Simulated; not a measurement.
## Li3ClO (Pm-3m): phonon inputs changed

Aim: a phonon run on Li3ClO (Pm-3m) at the usual settings, then tests of other inputs against it.

Main program and level: unnamed code; DFT PBEsol, scalar-relativistic, plane waves, PAW.

## (1) The structure

It takes space group Pm-3m (No. 221, cubic). Conventional cell: a = 3.840 Å, b = 3.840 Å, c = 3.840 Å, α = 90.00°, β = 90.00°, γ = 90.00°. Nearest to Li lie 2 O at 1.92 Å and 8 Li at 2.71 Å and 4 Cl at 2.71 Å. Cl has 12 Li at 2.71 Å nearest. Nearest to O lie 6 Li at 1.92 Å. Farther neighbours and most contacts between anions are not listed.

## (2) Linear response at the zone centre

The cell comes from relaxations at this level that are not shown. The zone centre comes first: it holds the modes that light can see, as far as symmetry allows. The response to a homogeneous field gives the Born charges and the dielectric tensor, and its change with displacement the Raman tensors.

input.yaml

```yaml
crystal:
  lattice:
    - [3.8395491852, 0.0, 0.0]
    - [0.0, 3.8395491852, 0.0]
    - [0.0, 0.0, 3.8395491852]
  atoms:
    - { symbol: Li, position: [0.0, 0.5, 0.5] }
    - { symbol: Li, position: [0.5, 0.0, 0.5] }
    - { symbol: Li, position: [0.5, 0.5, 0.0] }
    - { symbol: Cl, position: [0.0, 0.0, 0.0] }
    - { symbol: O, position: [0.5, 0.5, 0.5] }
kpoints:
  mp_grid: { grid: [6, 6, 6] }
hamiltonian:
  xc: pbesol
scf:
  occupations: { method: fixed }
output:
  eigenvalues: true
phonons:
  method: dfpt
  dielectric: true
  rigid_motions: translations
  raman: true
```

Run with:

```
$ dft run input.yaml --threads 4 --pin off --max-ram 7168MiB --backend cpu --events-out ev --progress --plain --runs-dir out
```

Numbers of over 12 decimals in the logs are rounded to 6 here.

The program printed:

```text
Engine: dft, aarch64-unknown-linux-gnu
Pseudopotentials: kind: paw
Pseudopotential: Li, paw, valence charge 3, recommended cutoff 420 eV (normal), Li.paw
Pseudopotential: Cl, paw, valence charge 7, recommended cutoff 420 eV (normal), Cl.paw
Pseudopotential: O, paw, valence charge 6, recommended cutoff 420 eV (normal), O.paw
Functional definition: PBEsol
  exchange = pbesol_x
  correlation = pbesol_c
Crystal: 5 atoms, lattice volume = 56.603 Å³
Basis set: ecut = 420 eV, 1141 PW (Γ), exchange–correlation on 54×54×54 points (8 copies of the dense FFT grid, shifted against one another)
Bands: 16, of which v1, the nominal top of the filled ones, is band 11 counted from 1 (10 counted from 0)
Symmetry: 48 space group operations
k-points: 80 of 216 (irreducible under 2 space group operations, time reversal used)
Non-local potential: Li, projectors of the file, l = 0: 3, l = 1: 2, l = 2: 1
Non-local potential: Cl, projectors of the file, l = 0: 2, l = 1: 2, l = 2: 2
Non-local potential: O, projectors of the file, l = 0: 2, l = 1: 2, l = 2: 1
PAW form: soft (Blöchl's): semilocal exchange-correlation on the pseudo side does not see the compensation charge
PAW frozen core: Cl, regenerated for the run's functional, and the local potential with it (the file was generated under x = pbe(κ = 0.804, μ = 0.219515), c = pbe(β = 0.066725))
PAW frozen core: O, regenerated for the run's functional, and the local potential with it (the file was generated under x = pbe(κ = 0.804, μ = 0.219515), c = pbe(β = 0.066725))
PAW one-centre angular grid: Li, 110 points (default); XC on 64 Gauss nodes
PAW one-centre angular grid: Cl, 110 points (default); XC on 64 Gauss nodes
PAW one-centre angular grid: O, 110 points (default); XC on 64 Gauss nodes
Initial density: superposition of atomic densities (neutral atoms: chi_scale 0, normalization atom), corrected by the library's trained network
Initial wavefunctions: pseudopotential atomic-orbital guess
Functional: x = pbesol(κ = 0.804, μ = 0.123457), c = pbesol(β = 0.046)
SCF iter   1: F=—  HF=-2237.312968 eV  |F-HF|=—  |Δ(HF+E_count)|=         —  Δρ=9.42e-3  dr2=4.46e-2  ethr=1.77e-3  ⟨swp⟩=4.3  Hψ=5543  notcnv=0  defer=113
preconditioner: auto → Resta (q_TF=auto, 2.331 Å⁻¹)  ε∞=3.3  [insulator: Δε(μ)=4.587 eV  Ē_g=13.004 eV  n_scr=18 (ndim 8)  ℏωp=19.7 eV  f_vac=0.000  ε∞_Penn≈3.3]
SCF iter   2: F=—  HF=-2237.299759 eV  |F-HF|=—  |Δ(HF+E_count)|=   1.32e-2  Δρ=3.25e-3  dr2=4.52e-3  ethr=2.03e-4  ⟨swp⟩=2.0  Hψ=2674  notcnv=0  defer=202
SCF iter   3: F=—  HF=-2237.298564 eV  |F-HF|=—  |Δ(HF+E_count)|=   1.19e-3  Δρ=1.06e-3  dr2=6.54e-4  ethr=2.05e-5  ⟨swp⟩=2.0  Hψ=1769  notcnv=0  defer=228
SCF iter   4: F=—  HF=-2237.298449 eV  |F-HF|=—  |Δ(HF+E_count)|=   1.15e-4  Δρ=3.47e-4  dr2=6.49e-5  ethr=2.97e-6  ⟨swp⟩=2.4  Hψ=2139  notcnv=0  defer=168
SCF iter   5: F=—  HF=-2237.298461 eV  |F-HF|=—  |Δ(HF+E_count)|=   1.15e-5  Δρ=4.89e-5  dr2=1.59e-6  ethr=2.95e-7  ⟨swp⟩=2.3  Hψ=2106  notcnv=0  defer=80
SCF iter   6: F=—  HF=-2237.298460 eV  |F-HF|=—  |Δ(HF+E_count)|=   1.11e-6  Δρ=5.26e-6  dr2=1.05e-8  ethr=7.25e-9  ⟨swp⟩=2.0  Hψ=1704  notcnv=0  defer=80
SCF iter   7: F=—  HF=-2237.298460 eV  |F-HF|=—  |Δ(HF+E_count)|=   6.96e-9  Δρ=1.10e-6  dr2=8.12e-10  ethr=4.79e-11  ⟨swp⟩=2.4  Hψ=2060  notcnv=0  defer=80
SCF iter   8: F=-2237.298460 eV  HF=-2237.298460 eV  |F-HF|=1.09e-11  |Δ(HF+E_count)|=  1.34e-10  Δρ=1.71e-7  dr2=1.17e-11  ethr=1.00e-12  ⟨swp⟩=10.6  Hψ=6975  notcnv=0
SCF 1 converged in 8 iterations: F = -2237.298460 eV  dr2 = 1.17e-11
  greatest PAW one-centre occupation: 1.000 electrons in one spin orbital (limit 2), on the Li atom at site 2 (counted from 0), in its partial waves of l = 0
DFPT response loops at Γ: preconditioner auto → none (the input reference at scf.mixing.eps_inf says where Resta's filter doesn't serve); β = 0.50; Broyden in place of MSR1
── the response to a field inside a basis, on 8×8×8 k-points: an SCF that follows is theirs, and a resumed run solves both again ──
Bands: 12, of which v1, the nominal top of the filled ones, is band 11 counted from 1 (10 counted from 0)
k-points: 20 of 512
Initial density: handed on by an earlier stage of this run
Initial wavefunctions: pseudopotential atomic-orbital guess (no wavefunctions were taken with the density)
Eigensolver: Dense (20 Hₖ)
SCF iter   1: F=—  HF=-2237.299155 eV  |F-HF|=—  |Δ(HF+E_count)|=         —  Δρ=4.07e-4  dr2=1.55e-5  ethr=1.00e-1
preconditioner: auto → Resta (q_TF=auto, 2.331 Å⁻¹)  ε∞=4.1  [insulator: Δε(μ)=5.044 eV  Ē_g=11.240 eV  n_scr=18 (ndim 8)  ℏωp=19.7 eV  f_vac=0.000  ε∞_Penn≈4.1]
SCF iter   2: F=—  HF=-2237.299159 eV  |F-HF|=—  |Δ(HF+E_count)|=   3.87e-6  Δρ=1.88e-4  dr2=5.57e-6  ethr=7.04e-8
SCF iter   3: F=—  HF=-2237.299160 eV  |F-HF|=—  |Δ(HF+E_count)|=   1.51e-6  Δρ=8.86e-5  dr2=6.20e-7  ethr=2.53e-8
SCF iter   4: F=—  HF=-2237.299161 eV  |F-HF|=—  |Δ(HF+E_count)|=   5.08e-7  Δρ=2.23e-6  dr2=7.45e-10  ethr=2.82e-9
SCF iter   5: F=-2237.299161 eV  HF=-2237.299161 eV  |F-HF|=1.16e-10  |Δ(HF+E_count)|=   1.79e-9  Δρ=5.47e-7  dr2=7.46e-11  ethr=3.38e-12
SCF 1 converged in 5 iterations: F = -2237.299161 eV  dr2 = 7.46e-11
  greatest PAW one-centre occupation: 1.000 electrons in one spin orbital (limit 2), on the Li atom at site 0 (counted from 0), in its partial waves of l = 0
DFPT response loops at Γ: mixed as the last ones told, above
DFPT response loops at Γ: mixed as the last ones told, above
SCF converged after 8 iterations
Free energy (F): -2237.298460 eV
Harris-Foulkes:  -2237.298460 eV  (|F-HF|=1.09e-11)
Internal energy: -2237.298460 eV  (E = F + TS)
E sigma→0 (E₀):  -2237.298460 eV
Fermi energy:    3.348381 eV
--- Per-component energies (eV) ---
  E_band       = -265.226842
  E_kinetic    = 405.486860
  E_local      = -911.805710  (includes V_loc(G=0)·N_el)
  E_nonlocal   = -21.769625
  E_hartree    = 295.454688
  E_xc         = -213.424810
  E_vxc        = -259.867915  (∫ρ·V_xc dr)
  E_paw        = -853.104383  (= ΣΔE_a)
  E_vpaw       = -68.182342  (= ΣTr[D̂ρ^β])
  E_aug_tail   = 0.002549  (compensation charges beyond the density's cutoff)
  E_ewald      = -938.251748
  E_core_change = 0.113720  (= ΣΔE_core)
  E_smearing   = -0.000000  (= −TS)
  E_closure    = 0.000000  (closes the sum)
  Σ components = -2237.298460   (vs F -2237.298460, Δ=0.00e0)
--- Band table (eV; the first three rows and the last of 80) ---
  k-point 0: bands = [... 7 lower, 0.2265, 2.8035, 2.8035, 2.8035, 8.2866, 10.2308, 10.2308, 15.3375, ... 1 higher]
  k-point 1: bands = [... 7 lower, 0.3553, 2.6137, 2.6839, 2.6839, 8.7319, 10.0816, 10.8740, 13.7453, ... 1 higher]
  k-point 2: bands = [... 7 lower, 0.6779, 2.3718, 2.3718, 2.3794, 9.5170, 9.8133, 12.3504, 12.6359, ... 1 higher]
  k-point 79: bands = [... 7 lower, -0.4152, 2.5705, 2.5705, 2.5705, 12.1680, 12.1680, 12.1680, 12.2427, ... 1 higher]
--- Phonons (Γ-DFPT): 4 representative perturbations + reference, on 80 of 216 k-points (Σ response iterations 13) ---
  k mesh reduced under 2 symmetry operations, with k and −k counted as one. Each operation leaves every solved perturbation unchanged. A smaller set is not considered because the run solves the response to a homogeneous field
  ASR residual: 3.027e-4 → 0.000e0 eV/Å²; symmetrization residual: 5.472e-6 eV/Å²
  ASR residual per site (eV/Å²): 3.03e-4 3.03e-4 3.03e-4 6.11e-5 2.40e-4
  Γ frequencies (cm⁻¹): 0.00 0.00 0.00 151.09 151.09 151.09 223.75 223.75 223.75 372.06 372.06 372.06 557.63 557.63 557.63
  ε∞ (high-frequency dielectric tensor):
        3.235398     0.000000     0.000000
        0.000000     3.235398     0.000000
        0.000000     0.000000     3.235398
  ε⁰ (static dielectric tensor: ions relaxed, cell fixed):
       15.297646    -0.000000    -0.000000
       -0.000000    15.297646    -0.000000
       -0.000000    -0.000000    15.297646
  ε⁰ − ε∞ (ionic part):
       12.062248    -0.000000    -0.000000
       -0.000000    12.062248    -0.000000
       -0.000000    -0.000000    12.062248
  softest optical mode at Γ: 151.09 cm⁻¹; the repairs (sum rule, projections) moved no ω² at Γ by more than (3.88 cm⁻¹)²
  Born effective charges Z* (e; rows j = field, columns β = displacement):
    site 0:
         0.99436    0.00000    0.00000
         0.00000    1.14690   -0.00000
         0.00000    0.00000    1.14690
    site 1:
         1.14690   -0.00000    0.00000
        -0.00000    0.99436   -0.00000
         0.00000    0.00000    1.14690
    site 2:
         1.14690    0.00000    0.00000
        -0.00000    1.14690   -0.00000
         0.00000    0.00000    0.99436
    site 3:
        -1.26621    0.00000    0.00000
        -0.00000   -1.26621    0.00000
         0.00000    0.00000   -1.26621
    site 4:
        -2.02194   -0.00000    0.00000
        -0.00000   -2.02194   -0.00000
         0.00000    0.00000   -2.02194
  Z* charge neutrality: 2.931e-4 e pre-enforcement
  solved inside a basis spanned on kpoints, on 8×8×8 k-points: ε∞ is read to err by 7.3e-3, Z* by 7.9e-3 e (field_mesh: kpoints solves on kpoints); Z* is corrected for what the basis lacks
  Raman tensors (in the event stream and the table raman_tensors.tsv): an entry may err by 5.2e-4 Å², one of the second-order susceptibility by 2.3e-20 pm/V (basis, points and sum rule); their sum over the sites missed zero by 3.820e-21 Å² ahead of its enforcement
  optical modes at Γ without the LO–TO term, one row a degenerate level:
      ω (cm⁻¹)  modes    IR ((D/Å)²/amu)  static Raman (Å⁴/amu)  depolarisation
        151.09      3            16.5109                 0.0000               —
        223.75      3             0.0000                 0.0000               —
        372.06      3            26.7240                 0.0000               —
        557.63      3            13.6783                 0.0000               —
  optical modes at Γ + LO–TO along q̂ = [1.0000, 0.0000, 0.0000]:
      ω (cm⁻¹)  modes    IR ((D/Å)²/amu)  static Raman (Å⁴/amu)  depolarisation
        151.09      2            11.0073                 0.0000               —
        223.21      1             0.8423                 0.0000               —
        223.75      3             0.0000                 0.0000               —
        372.06      2            17.8160                 0.0000               —
        469.63      1             3.6508                 0.0000               —
        557.63      2             9.1189                 0.0000               —
        650.21      1            14.4779                 0.0000               —
  optical modes at Γ + LO–TO along q̂ = [0.0000, 1.0000, 0.0000]:
      ω (cm⁻¹)  modes    IR ((D/Å)²/amu)  static Raman (Å⁴/amu)  depolarisation
        151.09      2            11.0073                 0.0000               —
        223.21      1             0.8423                 0.0000               —
        223.75      3             0.0000                 0.0000               —
        372.06      2            17.8160                 0.0000               —
        469.63      1             3.6508                 0.0000               —
        557.63      2             9.1189                 0.0000               —
        650.21      1            14.4779                 0.0000               —
  optical modes at Γ + LO–TO along q̂ = [0.0000, 0.0000, 1.0000]:
      ω (cm⁻¹)  modes    IR ((D/Å)²/amu)  static Raman (Å⁴/amu)  depolarisation
        151.09      2            11.0073                 0.0000               —
        223.21      1             0.8423                 0.0000               —
        223.75      3             0.0000                 0.0000               —
        372.06      2            17.8160                 0.0000               —
        469.63      1             3.6508                 0.0000               —
        557.63      2             9.1189                 0.0000               —
        650.21      1            14.4779                 0.0000               —
```

It took 44 s on 4 threads of Arm Neoverse V2, shared host; peak memory 0.77 GiB.

Reading the cycles: dr2 is the Hartree energy of the density residual (eV), the measure of convergence; HF is the Harris–Foulkes estimate of the energy, which meets the free energy F at convergence.

This step gave:

| Item | Value |
| --- | --- |
| gap on the k-mesh | 4.748 eV |
| volume per atom | 11.32 Å³ |
| sum-rule residual before enforcement | 3.03e-4 eV/Å² |
| miss of the charge sum rule | 2.93e-4 e |
| estimated error of the dielectric tensor | 0.007284 |
| estimated error of the Born charges | 0.007901 e |
| point group | m-3m |
| highest optical mode at the zone centre (no LO-TO term) | 557.6 cm⁻¹ |
| lowest optical zone-centre mode | 151.1 cm⁻¹ |
| mean high-frequency dielectric constant | 3.235 |
| largest Born charge (third of the trace) | -2.022 e |
| mean static dielectric constant | 15.30 |
| top of the zone-centre spectrum with the field | 650.2 cm⁻¹ |

Without the LO-TO term. Patterns of degenerate modes are one choice out of their space. Modes at Γ, with each element's share of the kinetic energy:

| mode | frequency (cm⁻¹) | symmetry | Li % | Cl % | O % |
| --- | --- | --- | --- | --- | --- |
| 1 | 0.0 | acoustic | 29 | 49 | 22 |
| 2 | 0.0 | acoustic | 29 | 49 | 22 |
| 3 | 0.0 | acoustic | 29 | 49 | 22 |
| 4 | 151.1 | T1u | 45 | 48 | 8 |
| 5 | 151.1 | T1u | 45 | 48 | 8 |
| 6 | 151.1 | T1u | 45 | 48 | 8 |
| 7 | 223.8 | T2u | 100 | 0 | 0 |
| 8 | 223.8 | T2u | 100 | 0 | 0 |
| 9 | 223.8 | T2u | 100 | 0 | 0 |
| 10 | 372.1 | T1u | 46 | 3 | 50 |
| 11 | 372.1 | T1u | 46 | 3 | 50 |
| 12 | 372.1 | T1u | 46 | 3 | 50 |
| 13 | 557.6 | T1u | 80 | 0 | 20 |
| 14 | 557.6 | T1u | 80 | 0 | 20 |
| 15 | 557.6 | T1u | 80 | 0 | 20 |

Displacements in mode 4 (151.1 cm⁻¹), the largest set to 1:
```
Li1 -0.19 -0.40 -1.00
Li2 -0.29 -0.26 -1.00
Li3 -0.29 -0.40 -0.64
Cl4  0.20  0.29  0.71
O5  -0.12 -0.17 -0.42
```

Displacements in mode 10 (372.1 cm⁻¹), the largest set to 1:
```
Li1 -0.07  0.08 -0.96
Li2  0.14 -0.04 -0.96
Li3  0.14  0.08  0.51
Cl4  0.02  0.01 -0.17
O5  -0.14 -0.08  1.00
```

Before it was imposed, the acoustic sum rule was missed by 3.0e-4 eV/Å² and the charge sum rule by 2.9e-4 e. Small misses are needed for a sound result but don't prove that mesh and cutoff are converged. The lowest optical mode is real, 151 cm⁻¹.

## (3) The dispersion

Stability and thermal properties need the whole zone. Linear response on a 2×2×2 q mesh gives force constants as far as a supercell of that size would, and the tensors from the zone-centre run are typed in so that the long-range dipole term is interpolated apart.

input.yaml, the sections that differ from step 2:

```yaml
phonons:
  method: dfpt
  qmesh: [2, 2, 2]
  temperatures: { t_max: 1000, t_step: 50 }
  qpath:
    path:
      - [[0.0, 0.0, 0.0], [0.0, 0.5, 0.0], [0.5, 0.5, 0.0], [0.0, 0.0, 0.0], [0.5, 0.5, 0.5], [0.0, 0.5, 0.0]]
      - [[0.5, 0.5, 0.5], [0.5, 0.5, 0.0]]
    npoints: 10
  non_analytic_term:
    high_frequency_dielectric_tensor: [[3.2354, 0.0, 0.0], [0.0, 3.2354, 0.0], [0.0, 0.0, 3.2354]]
    born_effective_charges:
      - { species: Li, tensor: [[0.9944, 0.0, 0.0], [0.0, 1.1469, 0.0], [0.0, 0.0, 1.1469]] }
      - { species: Li, tensor: [[1.1469, 0.0, 0.0], [0.0, 0.9944, 0.0], [0.0, 0.0, 1.1469]] }
      - { species: Li, tensor: [[1.1469, 0.0, 0.0], [0.0, 1.1469, 0.0], [0.0, 0.0, 0.9944]] }
      - { species: Cl, tensor: [[-1.2662, 0.0, 0.0], [0.0, -1.2662, 0.0], [0.0, 0.0, -1.2662]] }
      - { species: O, tensor: [[-2.0219, 0.0, 0.0], [0.0, -2.0219, 0.0], [0.0, 0.0, -2.0219]] }
    source: "zone-centre run at this cell"
# crystal, kpoints, hamiltonian, scf, output: as in step 2
```

The program printed:

```text
[...]
Crystal: 5 atoms, lattice volume = 56.603 Å³
Basis set: ecut = 420 eV, 1141 PW (Γ), exchange–correlation on 54×54×54 points (8 copies of the dense FFT grid, shifted against one another)
Bands: 16, of which v1, the nominal top of the filled ones, is band 11 counted from 1 (10 counted from 0)
Symmetry: 48 space group operations
k-points: 20 of 216
[...]
SCF iter   1: F=—  HF=-2237.312811 eV  |F-HF|=—  |Δ(HF+E_count)|=         —  Δρ=9.45e-3  dr2=4.49e-2  ethr=1.77e-3  ⟨swp⟩=4.3  Hψ=1404  notcnv=0  defer=29
[...]
SCF iter   9: F=-2237.298460 eV  HF=-2237.298460 eV  |F-HF|=0.00e0  |Δ(HF+E_count)|=  1.59e-11  Δρ=1.60e-8  dr2=1.46e-13  ethr=1.00e-12  ⟨swp⟩=9.8  Hψ=1631  notcnv=0
SCF 1 converged in 9 iterations: F = -2237.298460 eV  dr2 = 1.46e-13
[...]
NSCF: frozen V_eff on 20 k-points
[...]
DFPT response loops at q = (0, 0, 0) (fractional): preconditioner auto → none (the input reference at scf.mixing.eps_inf says where Resta's filter doesn't serve); β = 0.50; Broyden in place of MSR1
[...]
SCF converged after 9 iterations
Free energy (F): -2237.298460 eV
[...]
Internal energy: -2237.298460 eV  (E = F + TS)
E sigma→0 (E₀):  -2237.298460 eV
Fermi energy:    3.348382 eV
[...]
--- Band table (eV; the first three rows and the last of 20) ---
  k-point 0: bands = [... 7 lower, 0.2265, 2.8035, 2.8035, 2.8035, 8.2866, 10.2307, 10.2307, 15.3375, ... 1 higher]
  k-point 1: bands = [... 7 lower, 0.3553, 2.6137, 2.6839, 2.6839, 8.7319, 10.0816, 10.8740, 13.7453, ... 1 higher]
  k-point 2: bands = [... 7 lower, 0.6779, 2.3718, 2.3718, 2.3794, 9.5170, 9.8133, 12.3504, 12.6359, ... 1 higher]
  k-point 19: bands = [... 7 lower, -0.4152, 2.5706, 2.5706, 2.5706, 12.1680, 12.1680, 12.1680, 12.2427, ... 1 higher]
--- Phonons (Γ-DFPT): 4 representative perturbations + reference (Σ response iterations 14) ---
  ASR residual: 2.937e-4 → 0.000e0 eV/Å²; symmetrization residual: 1.100e-6 eV/Å²
  ASR residual per site (eV/Å²): 2.94e-4 2.94e-4 2.94e-4 6.77e-6 1.69e-4
[...]
--- Phonons (arbitrary-q DFPT): 4 irreducible q on the 2×2×2 mesh ---
  q = [0.0000, 0.0000, 0.0000] (star 1, of the zone-centre solve; hermiticity 2.80e-7, symmetrization 1.60e-13): -0.00 -0.00 -0.00 151.09 151.09 151.09 223.75 223.75 223.75 372.06 372.06 372.06 557.63 557.63 557.63
  q = [0.0000, 0.0000, -0.5000] (star 3, 9 solved perturbations in 504 linear systems a pass and spin channel, the states on 64 of 216 k-point pairs; hermiticity 9.72e-8, symmetrization 3.67e-13): 127.25 127.25 157.66 157.66 171.07 250.67 250.67 255.37 285.15 354.95 354.95 542.17 554.43 554.43 564.04
[...]
sum rule: each row above includes the acoustic sum rule's correction from the zone centre's row sums; it moved no ω² by more than (3.39 cm⁻¹)²
  mesh force constants: q→R imaginary residual 1.03e-17; ASR residual 2.937e-4 → 0.000e0 eV/Å²; symmetrization residual 1.066e-14 eV/Å²
  interpolated dispersion: 63 rows × 15 modes
  density of states and harmonic sums: on the 16×16×16 q-mesh, interpolated from the force constants of a 2×2×2 supercell (with the dipole–dipole term of supplied tensors)
  largest difference from the sums on the solved wave vectors: F 3.21e-2 eV, S 6.48e-5 and C_V 3.19e-5 eV/K
  zero-point energy: 0.287519 eV/cell   skipped modes (ω ≤ 0): 3   left out of the sums: 4.88e-5 of the cell's modes: C_V's classical limit lies that fraction below 3 k_B per atom; for a crystal, a wire or a layer, F and S can be off by more, and a phonons.interpolated_qmesh denser along its periods is the remedy for the sampling
```

Elapsed: 32 s, on 4 threads; peak memory 0.46 GiB.

This step gave:

```
sum-rule residual before enforcement                    : 2.94e-4 eV/Å²
lowest frequency on the path                            : 0 cm⁻¹
highest frequency on the path or at a solved wavevector : 656.7 cm⁻¹
mean frequency                                          : 309.2 cm⁻¹
Debye temperature (second moment)                       : 652 K
logarithmic mean frequency                              : 262.4 cm⁻¹
lowest mode on the q mesh (acoustic modes at Γ apart)   : 44.81 cm⁻¹
zero-point energy per atom                              : 57.5 meV
heat capacity at 300 K                                  : 20.30 J/(mol atoms K)
vibrational entropy at 300 K                            : 21.81 J/(mol atoms K)
```

Frequencies (cm⁻¹) solved at each irreducible wavevector; negative means imaginary. Frequencies by wavevector, by row:

| q in reciprocal lattice units | star | mode 1 | mode 2 | mode 3 | mode 4 | mode 13 | mode 14 | mode 15 |
| --- | --- | --- | --- | --- | --- | --- | --- | --- |
| 0 0 0 | 1 | 0 | 0 | 0 | 151.1 | 557.6 | 557.6 | 557.6 |
| 0 0 -0.5 | 3 | 127.2 | 127.2 | 157.7 | 157.7 | 554.4 | 554.4 | 564 |
| 0 -0.5 -0.5 | 3 | 64.2 | 119.9 | 119.9 | 123.3 | 489.4 | 551.5 | 620 |
| -0.5 -0.5 -0.5 | 1 | 44.8 | 44.8 | 44.8 | 146.6 | 445.8 | 445.8 | 656.7 |

Symmetry leaves 4 wavevectors to solve. The lowest mode among them, the acoustic zeros apart, lies at q = (-0.5, -0.5, -0.5) and is real, 44.8 cm⁻¹.

(Part 1 of 3 ends here.)

[Logs are printed without paths, hosts, clocks, repeated set-up lines and the standing remarks that a program may print on its own settings, such as how far it seeks lower states.]

[Hosts, paths, dates, database ids (printed as entryN), source tags and the programs' standing remarks are cut or masked in the printed files.]
